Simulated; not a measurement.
## Cl_S-Pd_Zn (+2) in a 54-atom cell of ZnS (F-43m)

Aim: the structure, spin and electronic states of Cl_S-Pd_Zn in ZnS (F-43m) with charge +2. The model is a cell of 54 host atoms with 1 S and 1 Zn taken out and 1 Cl and 1 Pd put in.

Calculated with an electronic-structure code; plane-wave PAW DFT, r2SCAN; relaxation and single points of a defect supercell at fixed charge in a uniform background.

**1. Starting point**

The cell holds 54 atoms: 26 Zn, 26 S, 1 Cl and 1 Pd. Cell: a = 11.435 Å, b = 11.435 Å, c = 11.435 Å, α = 60.0°, β = 60.0°, γ = 60.0°. It derives from ZnS (space group F-43m). Nearest the centre at fractional (0.292, 0.625, 0.625): Cl10 at 1.17 Å, Pd35 at 1.17 Å, S16 at 2.94 Å, S12 at 2.94 Å, Zn33 at 2.94 Å, Zn17 at 2.94 Å, Zn29 at 2.94 Å, S28 at 2.94 Å. The cell carries charge +2.

Known beforehand: the electronic dielectric constant, 6.09, and the static one, 9.21, computed on the host (DFPT, PBEsol, on the r2SCAN cell), and a cell off the functional's own equilibrium shifts the ionic part.

The cell's shortest repeat is 11.4 Å.

Spin is on, and the cell's moment is fixed at 1 μB.

**2. Relaxation, r2SCAN**

Each atom starts 0.05 Å or so off its site in a random direction: a symmetric start keeps its symmetry, and would miss off-centre moves and Jahn–Teller distortions. Forces are taken at one point at (¼, ¼, ¼). The cell holds 2 electrons fewer than the neutral one, with a uniform background that keeps it neutral on the whole. The electron count is odd, so at least one spin is unpaired; this run locks the moment at 1 μB.

The input, qp2_M1.relax/input.yaml:

```yaml
crystal:
  lattice:
    - [0.0, 8.08548368, 8.08548368]
    - [8.08548368, 0.0, 8.08548368]
    - [8.08548368, 8.08548368, 0.0]
  atoms:
    - { symbol: Zn, position: [0.0, 0.0, 0.0] }
    - { symbol: S, position: [0.25, 0.25, 0.25] }
    - { symbol: Zn, position: [0.0, 0.0, 0.33333333] }
    - { symbol: S, position: [0.25, 0.25, 0.58333333] }
    - { symbol: Zn, position: [0.0, 0.0, 0.66666667] }
    - { symbol: S, position: [0.25, 0.25, 0.91666667] }
    - { symbol: Zn, position: [0.0, 0.33333333, 0.0] }
    - { symbol: S, position: [0.25, 0.58333333, 0.25] }
    - { symbol: Zn, position: [0.0, 0.33333333, 0.33333333] }
    - { symbol: Cl, position: [0.25, 0.58333333, 0.58333333] }
    - { symbol: Zn, position: [0.0, 0.33333333, 0.66666667] }
    - { symbol: S, position: [0.25, 0.58333333, 0.91666667] }
    - { symbol: Zn, position: [0.0, 0.66666667, 0.0] }
    - { symbol: S, position: [0.25, 0.91666667, 0.25] }
    - { symbol: Zn, position: [0.0, 0.66666667, 0.33333333] }
    - { symbol: S, position: [0.25, 0.91666667, 0.58333333] }
    - { symbol: Zn, position: [0.0, 0.66666667, 0.66666667] }
    - { symbol: S, position: [0.25, 0.91666667, 0.91666667] }
    - { symbol: Zn, position: [0.33333333, 0.0, 0.0] }
    - { symbol: S, position: [0.58333333, 0.25, 0.25] }
    - { symbol: Zn, position: [0.33333333, 0.0, 0.33333333] }
    - { symbol: S, position: [0.58333333, 0.25, 0.58333333] }
    - { symbol: Zn, position: [0.33333333, 0.0, 0.66666667] }
    - { symbol: S, position: [0.58333333, 0.25, 0.91666667] }
    - { symbol: Zn, position: [0.33333333, 0.33333333, 0.0] }
    - { symbol: S, position: [0.58333333, 0.58333333, 0.25] }
    - { symbol: Zn, position: [0.33333333, 0.33333333, 0.33333333] }
    - { symbol: S, position: [0.58333333, 0.58333333, 0.58333333] }
    - { symbol: Zn, position: [0.33333333, 0.33333333, 0.66666667] }
    - { symbol: S, position: [0.58333333, 0.58333333, 0.91666667] }
    - { symbol: Zn, position: [0.33333333, 0.66666667, 0.0] }
    - { symbol: S, position: [0.58333333, 0.91666667, 0.25] }
    - { symbol: Zn, position: [0.33333333, 0.66666667, 0.33333333] }
    - { symbol: S, position: [0.58333333, 0.91666667, 0.58333333] }
    - { symbol: Pd, position: [0.33333333, 0.66666667, 0.66666667] }
    - { symbol: S, position: [0.58333333, 0.91666667, 0.91666667] }
    - { symbol: Zn, position: [0.66666667, 0.0, 0.0] }
    - { symbol: S, position: [0.91666667, 0.25, 0.25] }
    - { symbol: Zn, position: [0.66666667, 0.0, 0.33333333] }
    - { symbol: S, position: [0.91666667, 0.25, 0.58333333] }
    - { symbol: Zn, position: [0.66666667, 0.0, 0.66666667] }
    - { symbol: S, position: [0.91666667, 0.25, 0.91666667] }
    - { symbol: Zn, position: [0.66666667, 0.33333333, 0.0] }
    - { symbol: S, position: [0.91666667, 0.58333333, 0.25] }
    - { symbol: Zn, position: [0.66666667, 0.33333333, 0.33333333] }
    - { symbol: S, position: [0.91666667, 0.58333333, 0.58333333] }
    - { symbol: Zn, position: [0.66666667, 0.33333333, 0.66666667] }
    - { symbol: S, position: [0.91666667, 0.58333333, 0.91666667] }
    - { symbol: Zn, position: [0.66666667, 0.66666667, 0.0] }
    - { symbol: S, position: [0.91666667, 0.91666667, 0.25] }
    - { symbol: Zn, position: [0.66666667, 0.66666667, 0.33333333] }
    - { symbol: S, position: [0.91666667, 0.91666667, 0.58333333] }
    - { symbol: Zn, position: [0.66666667, 0.66666667, 0.66666667] }
    - { symbol: S, position: [0.91666667, 0.91666667, 0.91666667] }
  host:
    repeats: [3, 3, 3]
    atoms:
      - { symbol: Zn, position: [0.0, 0.0, 0.0] }
      - { symbol: S, position: [0.75, 0.75, 0.75] }
total_charge: 2
basis:
  ecutwfc: 500
  xc_grid: 2
hamiltonian:
  xc: r2scan
  pseudopotentials: { kind: paw, paw: { folder: soft_1 } }
kpoints:
  mp_grid: { grid: [1, 1, 1], shift: [0.25, 0.25, 0.25] }
magnetization:
  spin_polarized: true
  initial_magnetization: 1
  spin_locking: { lock_magnetization: hard }
scf:
  occupations: { method: fixed }
  max_iter: 100
output:
  forces: true
  charged_corrections:
    epsilon: 6.09
    static_epsilon: 9.21
    defect_position: [0.291667, 0.625, 0.625]
relax:
  f_tol: 0.02
  max_steps: 80
  random_displacement: { amplitude: 0.05, seed: 3513 }
checkpoint:
  write: "../qp2_M1.relax.run"
  compress: false
  write_wavefunctions: true
  write_every: 100000
```

Launch:

```sh
dft run input.yaml --threads 4 --pin off --max-ram 15073MiB --backend cpu --events-out ev --progress --plain --runs-dir out
```

Numbers of over 12 decimals in the logs are rounded to 6 here.

Log:

```text
[... repeated set-up lines and file paths are left out, and long positions are rounded to six places ...]
Warning: This run holds its total moment fixed (magnetization.spin_locking.lock_magnetization: hard) and mixes its density by anderson or broyden (scf.mixing.algorithm, typed or taken by auto). [...]
Engine: dft, aarch64-unknown-linux-gnu
Pseudopotentials: kind: paw
Pseudopotential: Zn, paw, valence charge 12, recommended cutoff 500 eV (meta_gga), soft_1/Zn.paw
Pseudopotential: S, paw, valence charge 6, recommended cutoff 500 eV (meta_gga), soft_1/S.paw
Pseudopotential: Cl, paw, valence charge 7, recommended cutoff 500 eV (meta_gga), soft_1/Cl.paw
Pseudopotential: Pd, paw, valence charge 18, recommended cutoff 500 eV (meta_gga), soft_1/Pd.paw
Functional definition: r2SCAN
  parameter k0 = 0.174
  parameter k1 = 0.065
  parameter a1 = 4.9479
  exchange = r2scan_x(k0 = k0, k1 = k1, a1 = a1)
  correlation = r2scan_c
Crystal: 54 atoms, lattice volume = 1057.178 Å³
Basis set: ecut = 500 eV, 26813 PW (Γ), exchange–correlation on 180×180×180 points (8 copies of the dense FFT grid, shifted against one another)
Bands: 300, of which v1, the nominal top of the filled ones, is band 246 counted from 1 (245 counted from 0)
Symmetry: 1 space group operations
k-points: 1
Non-local potential: Zn, projectors of the file, l = 0: 2, l = 1: 2, l = 2: 3, l = 3: 1
Non-local potential: S, projectors of the file, l = 0: 2, l = 1: 2, l = 2: 1
Non-local potential: Cl, projectors of the file, l = 0: 2, l = 1: 2, l = 2: 1
Non-local potential: Pd, projectors of the file, l = 0: 2, l = 1: 2, l = 2: 2, l = 3: 1
PAW form: soft (Blöchl's): semilocal exchange-correlation on the pseudo side does not see the compensation charge
PAW frozen core: Zn, regenerated for the run's functional (the file was generated under x = pbe(κ = 0.804, μ = 0.219515), c = pbe(β = 0.066725))
PAW frozen core: S, regenerated for the run's functional (the file was generated under x = pbe(κ = 0.804, μ = 0.219515), c = pbe(β = 0.066725))
PAW frozen core: Cl, regenerated for the run's functional (the file was generated under x = pbe(κ = 0.804, μ = 0.219515), c = pbe(β = 0.066725))
PAW frozen core: Pd, regenerated for the run's functional (the file was generated under x = pbe(κ = 0.804, μ = 0.219515), c = pbe(β = 0.066725))
PAW one-centre angular grid: Zn, 590 points (default); XC on 160 Gauss nodes
PAW one-centre angular grid: S, 302 points (default); XC on 160 Gauss nodes
PAW one-centre angular grid: Cl, 302 points (default); XC on 160 Gauss nodes
PAW one-centre angular grid: Pd, 590 points (default); XC on 160 Gauss nodes
Initial density: superposition of atomic densities (chi_scale 0.1, normalization cell, long waves kept (reshape's long-wave potential 0.37 eV rms))
Starting moments: Σ|m| = 1 μB on 54 of 54 sites
Initial wavefunctions: pseudopotential atomic-orbital guess
Functional: x = r2scan, c = r2scan; τ floored in thin density (d = 2e-4 eV/Å³)
SCF iter   1: F=—  HF=-118168.401945 eV  |F-HF|=—  |Δ(HF+E_count)|=         —  Δρ=5.54e-2 (↑5.08e-2 ↓5.54e-2)  dr2=2.30e2  dr2_τ=1.09e0  dr2_m=9.50e-2  M=1.000 μB ∫|m|=1.006 μB  β_m=1.20  ethr=3.10e-3  ⟨swp⟩=5.0  Hψ=2208  notcnv=0  defer=94
preconditioner: auto → Resta (q_TF=auto, 2.401 Å⁻¹)  ε∞=5.2  [insulator: Δε(μ)=0.112 eV  Ē_g=12.218 eV  n_scr=258 (ndim 8)  ℏωp=25.1 eV  f_vac=0.000  ε∞_Penn≈5.2]
spin=Collinear: Resta preconditioning applied to the charge; magnetization (m = ρ↑ − ρ↓) channel mixes plain (no charge-response kernel on spin).
SCF iter   2: F=—  HF=-118151.976456 eV  |F-HF|=—  |Δ(HF+E_count)|=    1.64e1  Δρ=2.68e-2 (↑2.50e-2 ↓2.68e-2)  dr2=2.76e1  dr2_τ=1.32e0  dr2_m=1.11e-1  M=1.000 μB ∫|m|=1.056 μB  β_m=1.20  ethr=3.10e-3  ⟨swp⟩=4.0  Hψ=1329  notcnv=0  defer=105  κ⁻¹=1.0e0(r=1)
SCF iter   3: F=—  HF=-118148.983488 eV  |F-HF|=—  |Δ(HF+E_count)|=    2.99e0  Δρ=1.51e-2 (↑1.51e-2 ↓1.44e-2)  dr2=8.65e0  dr2_τ=2.34e-2  dr2_m=4.97e-2  M=1.000 μB ∫|m|=1.160 μB  β_m=1.20  ethr=3.10e-3  ⟨swp⟩=3.0  Hψ=1154  notcnv=0  defer=105  κ⁻¹=1.0e-2(r=2)
SCF iter   4: F=—  HF=-118147.788208 eV  |F-HF|=—  |Δ(HF+E_count)|=    1.20e0  Δρ=7.58e-3 (↑7.58e-3 ↓7.11e-3)  dr2=3.75e0  dr2_τ=2.84e-2  dr2_m=2.16e-2  M=1.000 μB ∫|m|=1.375 μB  β_m=1.20  ethr=1.76e-3  ⟨swp⟩=3.0  Hψ=1155  notcnv=0  defer=105  κ⁻¹=3.5e-3(r=3)
SCF iter   5: F=—  HF=-118147.616038 eV  |F-HF|=—  |Δ(HF+E_count)|=   1.72e-1  Δρ=3.91e-3 (↑3.91e-3 ↓3.30e-3)  dr2=5.47e-1  dr2_τ=3.29e-3  dr2_m=1.13e-2  M=1.000 μB ∫|m|=1.468 μB  β_m=1.20  ethr=7.63e-4  ⟨swp⟩=3.0  Hψ=609  notcnv=0  defer=105  κ⁻¹=7.7e-4(r=4)
SCF iter   6: F=—  HF=-118147.717424 eV  |F-HF|=—  |Δ(HF+E_count)|=   1.01e-1  Δρ=2.14e-3 (↑2.14e-3 ↓2.10e-3)  dr2=2.04e-1  dr2_τ=1.09e-3  dr2_m=1.17e-3  M=1.000 μB ∫|m|=1.638 μB  β_m=1.20  ethr=1.11e-4  ⟨swp⟩=3.0  Hψ=1155  notcnv=0  defer=105  κ⁻¹=2.7e-4(r=5)
SCF iter   7: F=—  HF=-118147.760326 eV  |F-HF|=—  |Δ(HF+E_count)|=   4.29e-2  Δρ=1.14e-3 (↑1.14e-3 ↓1.07e-3)  dr2=3.34e-2  dr2_τ=4.33e-4  dr2_m=2.36e-3  M=1.000 μB ∫|m|=1.779 μB  β_m=1.20  ethr=4.16e-5  ⟨swp⟩=3.5  Hψ=999  notcnv=0  defer=105  κ⁻¹=4.4e-5(r=6)
SCF iter   8: F=—  HF=-118147.768103 eV  |F-HF|=—  |Δ(HF+E_count)|=   7.78e-3  Δρ=6.79e-4 (↑6.79e-4 ↓6.69e-4)  dr2=1.41e-2  dr2_τ=9.86e-5  dr2_m=3.52e-4  M=1.000 μB ∫|m|=1.757 μB  β_m=1.20  ethr=6.81e-6  ⟨swp⟩=3.0  Hψ=996  notcnv=0  defer=105  κ⁻¹=1.1e-5(r=7)
SCF iter   9: F=—  HF=-118147.769137 eV  |F-HF|=—  |Δ(HF+E_count)|=   1.03e-3  Δρ=3.63e-4 (↑3.63e-4 ↓2.94e-4)  dr2=3.88e-3  dr2_τ=3.14e-5  dr2_m=1.08e-4  M=1.000 μB ∫|m|=1.723 μB  β_m=1.20  ethr=2.87e-6  ⟨swp⟩=2.0  Hψ=994  notcnv=0  defer=105  κ⁻¹=4.4e-6(r=8)
SCF iter  10: F=—  HF=-118147.771041 eV  |F-HF|=—  |Δ(HF+E_count)|=   1.90e-3  Δρ=2.29e-4 (↑2.29e-4 ↓1.55e-4)  dr2=8.79e-4  dr2_τ=6.90e-6  dr2_m=6.23e-5  M=1.000 μB ∫|m|=1.711 μB  β_m=1.20  ethr=7.90e-7  ⟨swp⟩=2.0  Hψ=1095  notcnv=0  defer=105  κ⁻¹=8.7e-6(r=8)
SCF iter  11: F=—  HF=-118147.771675 eV  |F-HF|=—  |Δ(HF+E_count)|=   6.35e-4  Δρ=1.83e-4 (↑1.83e-4 ↓1.28e-4)  dr2=6.53e-4  dr2_τ=3.38e-6  dr2_m=1.98e-5  M=1.000 μB ∫|m|=1.725 μB  β_m=1.20  ethr=1.79e-7  ⟨swp⟩=2.0  Hψ=992  notcnv=0  defer=105  κ⁻¹=6.3e-6(r=8)
SCF iter  12: F=—  HF=-118147.772009 eV  |F-HF|=—  |Δ(HF+E_count)|=   3.33e-4  Δρ=8.57e-5 (↑8.18e-5 ↓8.57e-5)  dr2=2.14e-4  dr2_τ=1.43e-6  dr2_m=4.04e-6  M=1.000 μB ∫|m|=1.739 μB  β_m=1.20  ethr=1.33e-7  ⟨swp⟩=2.0  Hψ=993  notcnv=0  defer=105  κ⁻¹=8.1e-6(r=8)
[...]
SCF iter   8: F=—  HF=-118149.138615 eV  |F-HF|=—  |Δ(HF+E_count)|=   1.47e-6  Δρ=9.77e-6 (↑9.57e-6 ↓9.77e-6)  dr2=3.66e-6  dr2_τ=2.07e-8  dr2_m=4.29e-8  M=1.000 μB ∫|m|=1.295 μB  β_m=1.20  ethr=2.15e-9  ⟨swp⟩=2.0  Hψ=989  notcnv=0  defer=101  κ⁻¹=4.0e-5(r=7)
SCF iter   9: F=—  HF=-118149.138616 eV  |F-HF|=—  |Δ(HF+E_count)|=   9.21e-7  Δρ=4.78e-6 (↑4.78e-6 ↓3.92e-6)  dr2=5.38e-7  dr2_τ=4.13e-9  dr2_m=2.32e-8  M=1.000 μB ∫|m|=1.295 μB  β_m=1.20  ethr=7.45e-10  ⟨swp⟩=2.0  Hψ=990  notcnv=0  defer=101  κ⁻¹=8.7e-6(r=8)
SCF iter  10: F=—  HF=-118149.138616 eV  |F-HF|=—  |Δ(HF+E_count)|=   3.02e-7  Δρ=3.23e-6 (↑3.23e-6 ↓2.91e-6)  dr2=2.99e-7  dr2_τ=1.51e-9  dr2_m=3.90e-9  M=1.000 μB ∫|m|=1.295 μB  β_m=1.20  ethr=1.10e-10  ⟨swp⟩=2.0  Hψ=988  notcnv=0  defer=101  κ⁻¹=1.2e-5(r=8)
SCF iter  11: F=—  HF=-118149.138616 eV  |F-HF|=—  |Δ(HF+E_count)|=   1.28e-7  Δρ=1.25e-6 (↑1.07e-6 ↓1.25e-6)  dr2=4.27e-8  dr2_τ=4.26e-10  dr2_m=2.92e-9  M=1.000 μB ∫|m|=1.295 μB  β_m=1.20  ethr=2.04e-11  ⟨swp⟩=2.5  Hψ=2104  notcnv=0  κ⁻¹=6.7e-6(r=8)
SCF iter  12: F=—  HF=-118149.138616 eV  |F-HF|=—  |Δ(HF+E_count)|=   2.97e-8  Δρ=8.32e-7 (↑8.32e-7 ↓5.98e-7)  dr2=1.29e-8  dr2_τ=1.82e-10  dr2_m=2.09e-9  M=1.000 μB ∫|m|=1.295 μB  β_m=1.20  ethr=8.70e-12  ⟨swp⟩=3.0  Hψ=1590  notcnv=0  κ⁻¹=3.7e-5(r=8)
SCF iter  13: F=—  HF=-118149.138616 eV  |F-HF|=—  |Δ(HF+E_count)|=   1.30e-8  Δρ=7.81e-7 (↑7.81e-7 ↓3.62e-7)  dr2=9.20e-9  dr2_τ=7.19e-11  dr2_m=8.89e-10  M=1.000 μB ∫|m|=1.295 μB  β_m=1.20  ethr=2.63e-12  ⟨swp⟩=3.0  Hψ=1590  notcnv=0  κ⁻¹=1.1e-5(r=8)
SCF iter  14: F=-118149.138616 eV  HF=-118149.138616 eV  |F-HF|=5.82e-10  |Δ(HF+E_count)|=   2.71e-9  Δρ=5.21e-7 (↑5.21e-7 ↓3.05e-7)  dr2=5.04e-9  dr2_τ=2.64e-11  dr2_m=1.94e-10  M=1.000 μB ∫|m|=1.295 μB  ethr=1.87e-12  ⟨swp⟩=3.0  Hψ=1588  notcnv=0
SCF 7 converged in 14 iterations: F = -118149.138616 eV  dr2 = 5.04e-9
relax step   7: F+E_penalty+E_count = -118149.13861628 eV  Δ(F+E_penalty+E_count) = -1.028e-2 eV  max|allowed force component| = 1.544e-2 eV/Å  Δτ_max = 0.0347 Å  (14 SCF iters, accepted)
NSCF: frozen V_eff on 1 k-points
the band table was solved once a step of the walk had ended and its energy, with any forces and stress, was formed, with the checks that follow a solve (2690 applications of the Hamiltonian). They found nothing against the state; [...]
iter 1 solved again at ethr=1.04e-12 eV; its pass at ethr=3.10e-3 eV (dr2=5.08e-9 eV) is discarded
SCF iter   1: F=—  HF=-118149.138616 eV  |F-HF|=—  |Δ(HF+E_count)|=         —  Δρ=5.21e-7 (↑5.21e-7 ↓3.05e-7)  dr2=5.04e-9  dr2_τ=2.65e-11  dr2_m=1.96e-10  M=1.000 μB ∫|m|=1.295 μB  β_m=1.20  ethr=1.04e-12  ⟨swp⟩=2.0  Hψ=2155  notcnv=0
SCF iter   2: F=-118149.138616 eV  HF=-118149.138616 eV  |F-HF|=5.53e-10  |Δ(HF+E_count)|=  4.37e-10  Δρ=4.02e-7 (↑4.02e-7 ↓2.76e-7)  dr2=3.48e-9  dr2_τ=1.49e-11  dr2_m=6.32e-11  M=1.000 μB ∫|m|=1.295 μB  ethr=1.03e-12  ⟨swp⟩=2.0  Hψ=1099  notcnv=0
SCF 8 converged in 2 iterations: F = -118149.138616 eV  dr2 = 3.48e-9
NSCF: frozen V_eff on 1 k-points
the band table was solved once a step of the walk had ended and its energy, with any forces and stress, was formed, with the checks that follow a solve (1824 applications of the Hamiltonian). They found nothing against the state; [...]
SCF converged after 2 iterations
Stability not checked: this state was not tested for a lower state beside it, because the mixer in use, unlike msr1, does not test its closes by its own steps (another_mixer; see scf.mixing.algorithm and scf.lower_state_search)
Magnetization: 1.0000 μB (246.0000 up, 245.0000 down)
Absolute magnetization: 1.3062 μB (∫|ρ↑−ρ↓|, with the PAW one-centre terms)
Spin contamination: 0.0301 ħ² per cell (⟨S²⟩ above its minimum at these occupations)
Per-site moments (μB) at R_I (Å): [(-0.000310836, 0.959515), (0.010805, 0.962927), (-7.86245136838121e-5, 0.953792), [... 51 left out ...]
Free energy (F): -118149.138616 eV
Harris-Foulkes:  -118149.138616 eV  (|F-HF|=5.53e-10)
Internal energy: -118149.138616 eV  (E = F + TS)
E sigma→0 (E₀):  -118149.138616 eV
Fermi energy:    5.793377 (↑ 5.793377, ↓ 5.566623) eV
--- Per-component energies (eV) ---
  E_band       = -408.201158
  E_kinetic    = 7131.418032
  E_local      = -62259.942060  (includes V_loc(G=0)·N_el)
  E_nonlocal   = 22771.938417
  E_hartree    = 23871.524975
  E_xc         = -4216.983416
  E_vxc        = -3942.206135  (∫ρ·V_xc dr)
  E_paw        = -70361.769282  (= ΣΔE_a)
  E_vpaw       = -12048.964759  (= ΣTr[D̂ρ^β])
  E_aug_tail   = 0.002003  (compensation charges beyond the density's cutoff)
  E_vtau       = 196.503396  (kinetic-family band-sum trace: ∫τ·v_τ [+ j·A + Jᵃ·Aᵃ] dr)
  E_ewald      = -35077.136822
  E_core_change = -8.190463  (= ΣΔE_core)
  E_smearing   = -0.000000  (= −TS)
  E_closure    = 0.000000  (closes the sum)
  E_deformation_potential = 24.032714  (in the stress; not in F)
  Σ components = -118149.138616   (vs F -118149.138616, Δ=0.00e0)
--- Forces (eV/Å), atoms counted from 1 ---
  atom   1  Zn     0.00120401    -0.00158182    -0.00095155
  atom   2  S     -0.00071437     0.00084703    -0.00223861
  [... 2 atoms left out ...]
  atom   5  Zn     0.00113831     0.00095209     0.00048422
  [... 4 atoms left out ...]
  atom  10  Cl     0.00267484     0.00541385     0.01544907
  [... 1 atom left out ...]
  atom  12  S     -0.00379596    -0.00593139    -0.00718457
  atom  13  Zn     0.00503489    -0.00079048    -0.00221134
  [... 2 atoms left out ...]
  atom  16  S      0.00011332    -0.00933395    -0.00984488
  atom  17  Zn     0.00048055    -0.00251833     0.00190434
  [... 10 atoms left out ...]
  atom  28  S     -0.00678739    -0.00248984    -0.00897967
  atom  29  Zn    -0.00148980     0.00199481    -0.00092125
  [... 3 atoms left out ...]
  atom  33  Zn     0.00405300     0.00162691     0.00141644
  [... 1 atom left out ...]
  atom  35  Pd     0.00246772     0.00642575     0.00760333
  [... 19 atoms left out ...]
  max |Σ_I F_I| component: 1.42e-3 eV/Å
--- Charged-cell corrections in eV (Makov–Payne, q = +2.000 e, ε = 9.210) ---
  F (periodic)     = -118149.138616  (uncorrected; the corrections below are reported, never added to it)
  E_corr1          = +0.886569  (monopole, q²α_M/2εL)
  F Makov-Payne    = -118148.252047  (F + E_corr1; no measured alignment; for a localised charge, not one spread in a band: unchecked)
  no potential alignment in this run, which stands beside a crystal: run the host's input off dft write-host-input, and read the two finished runs by dft place-levels (neither reads a slab, a wire or a sheet, whose cell leaves a vacuum)
--- Band table (eV) ---
  k-point 0 ↑: bands = ["-81.1810", "-46.3992", "-46.3382", "-45.5405", [... 292 left out ...] "12.8631", "12.8767", "13.0850", "13.0858"]
  k-point 0 ↓: bands = ["-80.7340", "-45.8874", "-45.8089", "-45.2118", [... 292 left out ...] "12.8711", "12.8899", "13.0903", "13.0908"]
--- Relaxed structure (7 steps of the walk, 6 accepted, 0 SCFs on fresh bases) ---
  F+E_penalty+E_count = -118149.13861628 eV   max|allowed force component| = 1.544e-2 eV/Å
  atoms:
    - { symbol: Zn, position: [0.000691, 0.000556, 0.000844] }
    - { symbol: S, position: [0.250455, 0.248502, 0.250092] }
    [... 2 atoms left out ...]
    - { symbol: Zn, position: [-0.000931, -0.003192, 0.669866] }
    [... 4 atoms left out ...]
    - { symbol: Cl, position: [0.242737, 0.573416, 0.576398] }
    [... 1 atom left out ...]
    - { symbol: S, position: [0.244623, 0.586305, 0.924272] }
    - { symbol: Zn, position: [-0.008581, 0.669861, 0.001776] }
    [... 2 atoms left out ...]
    - { symbol: S, position: [0.255577, 0.914535, 0.585874] }
    - { symbol: Zn, position: [-0.021389, 0.671957, 0.672388] }
    [... 10 atoms left out ...]
    - { symbol: S, position: [0.589765, 0.588522, 0.577078] }
    - { symbol: Zn, position: [0.339497, 0.309973, 0.672243] }
    [... 3 atoms left out ...]
    - { symbol: Zn, position: [0.339567, 0.671951, 0.311761] }
    [... 1 atom left out ...]
    - { symbol: Pd, position: [0.344620, 0.669008, 0.678714] }
    [... 19 atoms left out ...]
```

Run time: 9.8 min. Hardware: 4 threads of Arm Neoverse V2, shared host; peak memory 5 GiB.

Step by step:

```
step  energy less that of the first step (eV)  largest force component (eV/Å)
   1                                   0.0000                          1.5272
   2                                  -0.9472                          0.7465
   3                                  -1.2746                          0.3347
   4                                  -1.3308                          0.4754
   5                                  -1.3562                          0.1159
   6                                  -1.3522                          0.1362
   7                                  -1.3665                          0.0154
```

Relaxation step 6 was tried and not accepted.

The atoms that moved most (Å, from the sites as typed, ahead of the random displacement, the mean shift of all atoms taken out):

```
atom      dx      dy      dz  length
Pd35   0.121   0.188   0.109   0.249
Cl10  -0.131  -0.116  -0.140   0.224
Zn29  -0.139   0.094  -0.140   0.218
Zn17   0.094  -0.128  -0.131   0.206
Zn33  -0.127  -0.125   0.092   0.201
 S12   0.090   0.017  -0.020   0.094
 S28  -0.004   0.000   0.093   0.093
Zn13   0.045  -0.056  -0.044   0.084
```

The largest force component ends at 0.0154 eV/Å, within the tolerance of 0.02 eV/Å. The energy fell by 1.37 eV, counted from the randomly displaced start.

Neighbours of the ideal centre at the end:

```
atom  distance (Å)
Cl10         1.392
Pd35         1.408
 S16         2.944
 S28         3.005
 S12         3.013
Zn17         3.135
Zn33         3.135
Zn29         3.154
```

(Continued in part 2 of 2.)

[Logs are printed without paths, hosts, clocks, repeated set-up lines and the standing remarks that a program may print on its own settings, such as how far it seeks lower states.]

[Hosts, paths, dates, database ids (printed as entryN), source tags and the programs' standing remarks are cut or masked in the printed files.]

[A defect's name tells the site on which it was built; relaxed atoms can leave that site.]

[For some hosts the program warned that the k-mesh of the response run may be too coarse for force constants and the static dielectric constant; such warnings are not shown here.]
